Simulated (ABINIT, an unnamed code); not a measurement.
Two runs on LiHF2 (C2/m).

Symmetry: C2/m, No. 12, monoclinic system. Conventional cell: a = 5.095 Å, b = 3.070 Å, c = 4.903 Å, α = 90.00°, β = 121.02°, γ = 90.00°. Nearest to Li lie 6 F at 2.00 to 2.04 Å. Nearest to H lie 2 F at 1.14 Å. Nearest to F lie 1 H at 1.14 Å and 3 Li at 2.00 to 2.04 Å. Farther neighbours and most contacts between anions are not listed.

```xyz
4
Lattice="2.5475 -1.5349 0.0000 2.5475 1.5349 0.0000 -2.5269 0.0000 4.2015" Properties=species:S:1:pos:R:3 pbc="T T T"
Li    0.0000    0.0000    0.0000
H    -1.2635    0.0000    2.1008
F    -0.8280    0.0000    3.1541
F     3.3961    0.0000    1.0474
```

The cell and positions are those that the Materials Project relaxed with its own functionals (PBE, PBE+U or r2SCAN), kept fixed.

The first (ABINIT, G0W0 on PBEsol, norm-conserving files, 4×4×2 mesh, 30 bands, screening to 114.3 eV, Godby-Needs plasmon pole) moved the gap on the mesh from 8.41 eV to 12.64 eV.

Q: What gap does the second give (ABINIT, G0W0 on PBEsol, norm-conserving files, 4×4×2 mesh, 62 bands, screening to 176.9 eV, Godby-Needs plasmon pole)?

12.57 eV, that is −0.07 eV from the first. More bands and a higher cutoff deepen the correlation part, unequally for the two edges.

In the G0W0 run levels were corrected at 2 k points alone, so a gap called «on the mesh» is the least over those, and an edge elsewhere would be missed.

The 4×4×2 mesh is coarse for this cell, which bears on the long-range parts of exchange and screening.

Wall times in the study that this comes from, which may hold more runs than are used here (ABINIT, PBEsol, LiHF2, 4 atoms, cutoff 36 Ha), all on 1 thread of Arm Neoverse V2, shared host:

| run | k-mesh | bands | screening cutoff | frequencies | wall time |
| --- | --- | --- | --- | --- | --- |
| SCF | 8×8×6 | – | – | – | 96 s |
| states at fixed density | 4×4×2 | 68 | – | – | 31 s |
| screening | 4×4×2 | 30 | 4.2 Ha | plasmon pole | 11 s |
| G0W0 self-energy | 4×4×2 | 30 | 4.2 Ha | plasmon pole | 3.2 s |
| screening | 4×4×2 | 62 | 6.5 Ha | plasmon pole | 33 s |
| G0W0 self-energy | 4×4×2 | 62 | 6.5 Ha | plasmon pole | 11 s |

Each time is that of one step. Some steps read the files of earlier runs, which need not all be listed here.

[Paths, hosts, dates, memory and timing lines, banners, echoed tables and standing remarks are left out of the program output.]

[Logs are printed without paths, hosts, clocks, repeated set-up lines and the standing remarks that a program may print on its own settings, such as how far it seeks lower states.]

[Runs of the session that timed out or met a known fault of the program may be left out.]

[Hosts, paths, dates, database ids (printed as entryN), source tags and the programs' standing remarks are cut or masked in the printed files.]

[G0W0 gaps are taken among the corrected bands and points alone; a level outside them can change the order at an edge.]

[Where the unnamed code stands beside ABINIT at settings called matched, ABINIT's density can come from a denser mesh and the files from another edition; pairs whose starting gaps differed by over 0.03 eV were left out, so agreement reads better than it is.]
